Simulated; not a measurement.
**Levels of theory for the phonons of WC (Qusongite, P-6m2)**

Which level is worth its cost for the vibrations of WC (Qusongite, P-6m2)?

Program: an electronic-structure code. Level of theory: DFT PBEsol, scalar-relativistic, plane waves, PAW, in the first sound run; inputs show where later runs differ. Results are calculated unless marked as measured.

This is a report of a sequence of runs, with most program output left out.

### Step 1. Set-up

The structure is hexagonal, space group P-6m2 (No. 187). The conventional cell has a = 2.907 Å, b = 2.907 Å, c = 2.837 Å, α = 90.00°, β = 90.00°, γ = 120.00°. W has 6 C at 2.20 Å nearest. Nearest to C lie 6 W at 2.20 Å. Farther neighbours are not listed.

### Step 2. Bringing the structure to rest

Harmonic phonons are second derivatives at a point where the forces vanish, and they are wanted at zero stress, so atoms and cell are relaxed first.

The input, input.yaml:

```yaml
crystal:
  lattice:
    - [2.9065, 0.0, 0.0]
    - [-1.45325, 2.5171028361, 0.0]
    - [0.0, 0.0, 2.8366]
  atoms:
    - { symbol: W, position: [0.0, 0.0, 0.0] }
    - { symbol: C, position: [0.6666666667, 0.3333333333, 0.5] }
kpoints:
  mp_grid: { grid: [18, 18, 14] }
hamiltonian:
  xc: pbesol
scf:
  occupations: { method: gaussian, width: 0.1 }
output:
  forces: true
  stress: true
  eigenvalues: true
relax:
  adjacent_minimum: "off"
  f_tol: 0.005
  max_steps: 80
  cell: { stress_tol: 0.05 }
```

Run with:

```console
dft run input.yaml --threads 4 --pin off --max-ram 16384MiB --backend cpu --events-out ev --progress --plain --runs-dir out
```

It took 15 s on 4 threads of Arm Neoverse V1, shared host; peak memory 0.42 GiB; 57 s of CPU time.

The steps of the relaxation:

| step | energy less that of the first step (eV) | largest force component (eV/Å) | pressure (GPa) | volume (Å³) |
| --- | --- | --- | --- | --- |
| 1 | 0.0000 | 0.0000 | -3.53 | 20.75 |
| 2 | -0.0018 | 0.0000 | 1.97 | 20.47 |
| 3 | -0.0023 | 0.0000 | 0.05 | 20.57 |
| 4 | -0.0023 | 0.0000 | -0.07 | 20.58 |
| 5 | -0.0023 | 0.0000 | 0.00 | 20.57 |
| 6* | -0.0020 | 0.0000 | -0.02 | 20.57 |

Relaxation steps marked * repeat the geometry before them on a plane-wave basis chosen anew for their cell, so energy and pressure can jump there.

The run keeps the 12 symmetry operations that it works with, so distortions that break them were not tested.

| conventional cell, symmetrised | before | after | change |
| --- | --- | --- | --- |
| a (Å) | 2.907 | 2.898 | -0.3 % |
| b (Å) | 2.907 | 2.898 | -0.3 % |
| c (Å) | 2.837 | 2.828 | -0.3 % |
| volume (Å³/atom) | 10.38 | 10.29 | -0.9 % |

The relaxed structure:

```
W C
1.0
     2.89841    0.00000    0.00000
    -1.44921    2.51010    0.00000
     0.00000    0.00000    2.82778
W C
1 1
Direct
  0.00000 0.00000 0.00000
  0.66667 0.33333 0.50000
```

This step gave:

- pressure: -0.01642 GPa
- volume per atom: 10.29 Å³
- gap on the k-mesh: 0 eV

In this step the volume went from 10.38 to 10.29 Å³/atom.

### Step 3. Tight relaxation

Phonons need a cell at rest on their own settings, so the relaxation is repeated with tight tolerances on forces and stress, using the mesh and the filling of the phonon run that follows.

The input, input.yaml:

```yaml
crystal:
  lattice:
    - [2.898410198, 0.0, 0.0]
    - [-1.449205099, 2.5100968621, 0.0]
    - [0.0, 0.0, 2.8277797076]
  atoms:
    - { symbol: W, position: [0.0, 0.0, 0.0] }
    - { symbol: C, position: [0.6666666667, 0.3333333333, 0.5] }
kpoints:
  mp_grid: { grid: [18, 18, 16] }
hamiltonian:
  xc: pbesol
scf:
  occupations: { method: methfessel_paxton, width: 0.2 }
output:
  forces: true
  stress: true
  eigenvalues: true
relax:
  adjacent_minimum: "off"
  f_tol: 0.001
  max_steps: 60
  cell: { stress_tol: 0.01 }
```

Wall time 5.8 s (4 threads); peak memory 0.42 GiB; 22 s of CPU time.

Little changed from the start: no atom moved by 0.005 Å and no cell edge by 0.1 %.

This step gave:

```
pressure : -0.003576 GPa
```

The forces vanish by symmetry and the pressure is -0.004 GPa, within the tolerances set. The cell now holds 10.29 Å³/atom.

### Step 4. Phonons at this level, cutoff 420 eV, spin none

Phonons at the base level, against which the other rungs are read.

input.yaml: that of step 3 with these lines changed.

```diff
@@ -15,9 +15,4 @@
 output:
-  forces: true
-  stress: true
   eigenvalues: true
-relax:
-  adjacent_minimum: "off"
-  f_tol: 0.001
-  max_steps: 60
-  cell: { stress_tol: 0.01 }
+phonons:
+  method: dfpt
```

The job ended after 25 s (4 threads; peak memory 0.89 GiB; 94 s of CPU time).

Numbers from this step:

| Quantity | Value |
| --- | --- |
| sum-rule residual before enforcement | 1.23e-4 eV/Å² |
| point group | -6m2 |
| highest optical mode at the zone centre (no LO-TO term) | 616.4 cm⁻¹ |
| lowest optical zone-centre mode | 592.1 cm⁻¹ |

Patterns of degenerate modes are one choice out of their space. The modes at Γ (shares of kinetic energy by element, %):

| mode | frequency (cm⁻¹) | symmetry | W % | C % |
| --- | --- | --- | --- | --- |
| 1 | 0.0 | acoustic | 94 | 6 |
| 2 | 0.0 | acoustic | 94 | 6 |
| 3 | 0.0 | acoustic | 94 | 6 |
| 4 | 592.1 | A2'' | 6 | 94 |
| 5 | 616.4 | E' | 6 | 94 |
| 6 | 616.4 | E' | 6 | 94 |

Displacements in mode 4 (592.1 cm⁻¹), the largest set to 1:
```
W1   0.00  0.00 -0.07
C2   0.00  0.00  1.00
```

Displacements in mode 6 (616.4 cm⁻¹), the largest set to 1:
```
W1  -0.07  0.00  0.00
C2   1.00  0.00  0.00
```

Acoustic zeros apart, the lowest mode solved is real, 592 cm⁻¹.

### Step 5. Relaxation at the next level, cutoff 420 eV, spin none

LDA is the simplest rung. It overbinds, so a smaller cell is to be expected. The cell is relaxed at this level first, starting from the base cell; the level goes from PBEsol, PAW to LDA, PAW.

This step: DFT LDA, scalar-relativistic, plane waves, PAW.

input.yaml, the sections that differ from step 4:

```yaml
hamiltonian:
  xc: lda
output:
  forces: true
  stress: true
  eigenvalues: true
relax:
  adjacent_minimum: "off"
  f_tol: 0.001
  max_steps: 60
  cell: { stress_tol: 0.01 }
# crystal, kpoints, scf: as in step 4
# phonons: removed
```

The job ended after 21 s (4 threads; peak memory 0.47 GiB; 79 s of CPU time).

Step by step:

| step | energy less that of the first step (eV) | largest force component (eV/Å) | pressure (GPa) | volume (Å³) |
| --- | --- | --- | --- | --- |
| 1 | 0.0000 | 0.0000 | -6.46 | 20.57 |
| 2 | -0.0053 | 0.0000 | 3.66 | 20.08 |
| 3 | -0.0070 | 0.0000 | 0.09 | 20.26 |
| 4 | -0.0072 | 0.0000 | 0.01 | 20.25 |
| 5 | -0.0072 | 0.0000 | 0.00 | 20.25 |
| 6* | -0.0066 | 0.0000 | -0.04 | 20.25 |
| 7 | -0.0066 | 0.0000 | 0.00 | 20.25 |
| 8* | -0.0066 | 0.0000 | 0.00 | 20.25 |

Relaxation steps marked * repeat the geometry before them on a plane-wave basis chosen anew for their cell, so energy and pressure can jump there.

Forces are held to the 12 operations that the run works with; a distortion that breaks them can't arise in this run.

| conventional cell, symmetrised | before | after | change |
| --- | --- | --- | --- |
| a (Å) | 2.898 | 2.884 | -0.5 % |
| b (Å) | 2.898 | 2.884 | -0.5 % |
| c (Å) | 2.828 | 2.812 | -0.5 % |
| volume (Å³/atom) | 10.29 | 10.13 | -1.6 % |

The relaxed structure:

```cif
data_structure
_symmetry_space_group_name_H-M 'P 1'
_symmetry_Int_Tables_number 1
_cell_length_a 2.8836
_cell_length_b 2.8836
_cell_length_c 2.8124
_cell_angle_alpha 90.000
_cell_angle_beta 90.000
_cell_angle_gamma 120.000
_cell_volume 20.25
loop_
_atom_site_label
_atom_site_type_symbol
_atom_site_fract_x
_atom_site_fract_y
_atom_site_fract_z
_atom_site_occupancy
W1 W 0.00000 0.00000 0.00000 1
C2 C 0.66667 0.33333 0.50000 1
```

Numbers from this step:

| Property | Result |
| --- | --- |
| pressure | -4.52e-4 GPa |
| volume per atom | 10.13 Å³ |

The volume is 10.13 Å³/atom, -1.6 % against the base level.

### Step 6. Phonons at this level, cutoff 420 eV, spin none (run 2)

Phonons at this level's own cell.

input.yaml, the sections that differ from step 5:

```yaml
crystal:
  lattice:
    - [2.8836047631, 0.0, 0.0]
    - [-1.4418023816, 2.4972749794, 0.0]
    - [0.0, 0.0, 2.8124214475]
  atoms:
    - { symbol: W, position: [0.0, 0.0, 0.0] }
    - { symbol: C, position: [0.6666666667, 0.3333333333, 0.5] }
output:
  eigenvalues: true
phonons:
  method: dfpt
# kpoints, hamiltonian, scf: as in step 5
# relax: removed
```

Elapsed: 25 s, on 4 threads; peak memory 0.87 GiB; 95 s of CPU time.

Patterns of degenerate modes are one choice out of their space. The modes at Γ (shares of kinetic energy by element, %):

| mode | frequency (cm⁻¹) | symmetry | W % | C % |
| --- | --- | --- | --- | --- |
| 1 | 0.0 | acoustic | 94 | 6 |
| 2 | 0.0 | acoustic | 94 | 6 |
| 3 | 0.0 | acoustic | 94 | 6 |
| 4 | 601.4 | A2'' | 6 | 94 |
| 5 | 626.9 | E' | 6 | 94 |
| 6 | 626.9 | E' | 6 | 94 |

The highest optical mode at the zone centre (no LO-TO term) is 626.9 cm⁻¹, +10.5 cm⁻¹ against the base run, at a volume -1.6 % from the base. Acoustic zeros apart, the lowest mode solved is real, 601 cm⁻¹.

### Step 7. Relaxation at the next level, cutoff 420 eV, spin none (run 2)

PBE is the common GGA; it tends to give cells a little large. The cell is relaxed at this level first, starting from the base cell; the level goes from PBEsol, PAW to PBE, PAW.

This step: DFT PBE, scalar-relativistic, plane waves, PAW.

The input, input.yaml:

```yaml
crystal:
  lattice:
    - [2.898410198, 0.0, 0.0]
    - [-1.449205099, 2.5100968621, 0.0]
    - [0.0, 0.0, 2.8277797076]
  atoms:
    - { symbol: W, position: [0.0, 0.0, 0.0] }
    - { symbol: C, position: [0.6666666667, 0.3333333333, 0.5] }
kpoints:
  mp_grid: { grid: [18, 18, 16] }
hamiltonian:
  xc: pbe
scf:
  occupations: { method: methfessel_paxton, width: 0.2 }
output:
  forces: true
  stress: true
  eigenvalues: true
relax:
  adjacent_minimum: "off"
  f_tol: 0.001
  max_steps: 60
  cell: { stress_tol: 0.01 }
```

The job ended after 21 s (4 threads; peak memory 0.43 GiB).

Relaxation path:

| step | energy less that of the first step (eV) | largest force component (eV/Å) | pressure (GPa) | volume (Å³) |
| --- | --- | --- | --- | --- |
| 1 | 0.0000 | 0.0000 | 9.22 | 20.57 |
| 2 | -0.0061 | 0.0000 | -4.44 | 21.32 |
| 3 | -0.0121 | 0.0000 | -0.57 | 21.07 |
| 4 | -0.0124 | 0.0000 | 0.02 | 21.05 |
| 5 | -0.0124 | 0.0000 | 0.00 | 21.05 |
| 6* | -0.0134 | 0.0000 | 0.04 | 21.05 |
| 7 | -0.0134 | 0.0000 | 0.00 | 21.05 |
| 8* | -0.0134 | 0.0000 | 0.00 | 21.05 |

Relaxation steps marked * repeat the geometry before them on a plane-wave basis chosen anew for their cell, so energy and pressure can jump there.

Forces are held to the 12 operations that the run works with; a distortion that breaks them can't arise in this run.

| conventional cell, symmetrised | before | after | change |
| --- | --- | --- | --- |
| a (Å) | 2.898 | 2.922 | +0.8 % |
| b (Å) | 2.898 | 2.922 | +0.8 % |
| c (Å) | 2.828 | 2.847 | +0.7 % |
| volume (Å³/atom) | 10.29 | 10.52 | +2.3 % |

The relaxed structure:

```
W C
1.0
     2.92176    0.00000    0.00000
    -1.46088    2.53032    0.00000
     0.00000    0.00000    2.84719
W C
1 1
Direct
  0.00000 0.00000 0.00000
  0.66667 0.33333 0.50000
```

The volume is 10.52 Å³/atom, +2.3 % against the base level.

### Step 8. Phonons at this level, cutoff 420 eV, spin none (run 3)

input.yaml, the sections that differ from step 7:

```yaml
crystal:
  lattice:
    - [2.9217641751, 0.0, 0.0]
    - [-1.4608820875, 2.5303219995, 0.0]
    - [0.0, 0.0, 2.8471905616]
  atoms:
    - { symbol: W, position: [0.0, 0.0, 0.0] }
    - { symbol: C, position: [0.6666666667, 0.3333333333, 0.5] }
output:
  eigenvalues: true
phonons:
  method: dfpt
# kpoints, hamiltonian, scf: as in step 7
# relax: removed
```

Elapsed: 26 s, on 4 threads; peak memory 0.9 GiB; 95 s of CPU time.

The highest optical mode at the zone centre (no LO-TO term) is 597.8 cm⁻¹, -18.6 cm⁻¹ against the base run, at a volume +2.3 % from the base. Acoustic zeros apart, the lowest mode solved is real, 567 cm⁻¹.

### Step 9. Relaxation at the next level, cutoff 420 eV, spin none (run 3)

PBE is the common GGA; it tends to give cells a little large. A dispersion correction is added, which pulls weakly bound parts together and so changes the cell and the soft modes. The cell is relaxed at this level first, starting from the base cell; the level goes from PBEsol, PAW to PBE+D3(BJ), PAW. More than one thing changes, so a shift can't be laid on one alone.

This step: DFT PBE+D3(BJ), scalar-relativistic, plane waves, PAW.

The input, input.yaml:

```yaml
crystal:
  lattice:
    - [2.898410198, 0.0, 0.0]
    - [-1.449205099, 2.5100968621, 0.0]
    - [0.0, 0.0, 2.8277797076]
  atoms:
    - { symbol: W, position: [0.0, 0.0, 0.0] }
    - { symbol: C, position: [0.6666666667, 0.3333333333, 0.5] }
kpoints:
  mp_grid: { grid: [18, 18, 16] }
hamiltonian:
  xc: pbe
  dispersion: d3bj
scf:
  occupations: { method: methfessel_paxton, width: 0.2 }
output:
  forces: true
  stress: true
  eigenvalues: true
relax:
  adjacent_minimum: "off"
  f_tol: 0.001
  max_steps: 60
  cell: { stress_tol: 0.01 }
```

It took 15 s on 4 threads; peak memory 0.43 GiB; 58 s of CPU time.

The steps of the relaxation:

| step | energy less that of the first step (eV) | largest force component (eV/Å) | pressure (GPa) | volume (Å³) |
| --- | --- | --- | --- | --- |
| 1 | 0.0000 | 0.0000 | 1.73 | 20.57 |
| 2 | -0.0001 | 0.0000 | -0.80 | 20.70 |
| 3 | -0.0003 | 0.0000 | 0.01 | 20.66 |
| 4 | -0.0003 | 0.0000 | 0.01 | 20.66 |
| 5 | -0.0003 | 0.0000 | 0.00 | 20.66 |
| 6* | -0.0005 | 0.0000 | 0.01 | 20.66 |

Relaxation steps marked * repeat the geometry before them on a plane-wave basis chosen anew for their cell, so energy and pressure can jump there. Relaxation step 4 was tried and not accepted.

The run keeps the 12 symmetry operations that it works with, so distortions that break them were not tested.

| conventional cell, symmetrised | before | after | change |
| --- | --- | --- | --- |
| a (Å) | 2.898 | 2.902 | +0.1 % |
| b (Å) | 2.898 | 2.902 | +0.1 % |
| c (Å) | 2.828 | 2.833 | +0.2 % |
| volume (Å³/atom) | 10.29 | 10.33 | +0.4 % |

Final coordinates:

```xyz
2
Lattice="2.9019 0.0000 0.0000 -1.4510 2.5131 0.0000 0.0000 0.0000 2.8328" Properties=species:S:1:pos:R:3 pbc="T T T"
W     0.0000    0.0000    0.0000
C     1.4510    0.8377    1.4164
```

The volume is 10.33 Å³/atom, +0.4 % against the base level.

The cell grew by 0.4 % in volume.

### Step 10. Phonons at this level, cutoff 420 eV, spin none (run 4)

input.yaml, the sections that differ from step 9:

```yaml
crystal:
  lattice:
    - [2.9019116564, 0.0, 0.0]
    - [-1.4509558282, 2.513129214, 0.0]
    - [0.0, 0.0, 2.8328288076]
  atoms:
    - { symbol: W, position: [0.0, 0.0, 0.0] }
    - { symbol: C, position: [0.6666666667, 0.3333333333, 0.5] }
output:
  eigenvalues: true
phonons:
  method: dfpt
# kpoints, hamiltonian, scf: as in step 9
# relax: removed
```

Run time: 26 s. Hardware: 4 threads; peak memory 0.89 GiB.

The highest optical mode at the zone centre (no LO-TO term) is 615.6 cm⁻¹, -0.8 cm⁻¹ against the base run, at a volume +0.4 % from the base. Acoustic zeros apart, the lowest mode solved is real, 591 cm⁻¹.

### Step 11. Relaxation at the next level, cutoff 500 eV, spin none

The meta-GGA r2SCAN uses the kinetic energy density and often gives cells nearer experiment than a GGA. The cell is relaxed at this level first, starting from the base cell; the level goes from PBEsol, PAW to r2SCAN, PAW, with a cutoff of 500 eV.

This step: DFT r2SCAN, scalar-relativistic, plane waves, PAW.

The input, input.yaml:

```yaml
crystal:
  lattice:
    - [2.898410198, 0.0, 0.0]
    - [-1.449205099, 2.5100968621, 0.0]
    - [0.0, 0.0, 2.8277797076]
  atoms:
    - { symbol: W, position: [0.0, 0.0, 0.0] }
    - { symbol: C, position: [0.6666666667, 0.3333333333, 0.5] }
kpoints:
  mp_grid: { grid: [18, 18, 16] }
hamiltonian:
  xc: r2scan
scf:
  occupations: { method: methfessel_paxton, width: 0.2 }
output:
  forces: true
  stress: true
  eigenvalues: true
relax:
  adjacent_minimum: "off"
  f_tol: 0.001
  max_steps: 60
  cell: { stress_tol: 0.01 }
```

Wall time 27 s (4 threads); peak memory 0.52 GiB.

Relaxation path:

| step | energy less that of the first step (eV) | largest force component (eV/Å) | pressure (GPa) | volume (Å³) |
| --- | --- | --- | --- | --- |
| 1 | 0.0000 | 0.0000 | 5.08 | 20.57 |
| 2 | -0.0008 | 0.0000 | -2.82 | 21.00 |
| 3 | -0.0039 | 0.0000 | -0.19 | 20.84 |
| 4 | -0.0039 | 0.0000 | 0.00 | 20.83 |
| 5* | -0.0041 | 0.0000 | 0.00 | 20.83 |

Relaxation steps marked * repeat the geometry before them on a plane-wave basis chosen anew for their cell, so energy and pressure can jump there.

Forces are held to the 12 operations that the run works with; a distortion that breaks them can't arise in this run.

| conventional cell, symmetrised | before | after | change |
| --- | --- | --- | --- |
| a (Å) | 2.898 | 2.912 | +0.5 % |
| b (Å) | 2.898 | 2.912 | +0.5 % |
| c (Å) | 2.828 | 2.836 | +0.3 % |
| volume (Å³/atom) | 10.29 | 10.42 | +1.3 % |

Final coordinates:

```xyz
2
Lattice="2.9121 0.0000 0.0000 -1.4560 2.5219 0.0000 0.0000 0.0000 2.8364" Properties=species:S:1:pos:R:3 pbc="T T T"
W     0.0000    0.0000    0.0000
C     1.4560    0.8406    1.4182
```

The volume is 10.42 Å³/atom, +1.3 % against the base level.

### Step 12. Phonons at this level, cutoff 500 eV, spin none

input.yaml, the sections that differ from step 11:

```yaml
crystal:
  lattice:
    - [2.9120546767, 0.0, 0.0]
    - [-1.4560273383, 2.5219133272, 0.0]
    - [0.0, 0.0, 2.8363785971]
  atoms:
    - { symbol: W, position: [0.0, 0.0, 0.0] }
    - { symbol: C, position: [0.6666666667, 0.3333333333, 0.5] }
output:
  eigenvalues: true
phonons:
  method: dfpt
# kpoints, hamiltonian, scf: as in step 11
# relax: removed
```

It took 2.9 min on 4 threads; peak memory 1.7 GiB.

(Part 1 of 2 ends here.)

[Logs are printed without paths, hosts, clocks, repeated set-up lines and the standing remarks that a program may print on its own settings, such as how far it seeks lower states.]

[Hosts, paths, dates, database ids (printed as entryN), source tags and the programs' standing remarks are cut or masked in the printed files.]
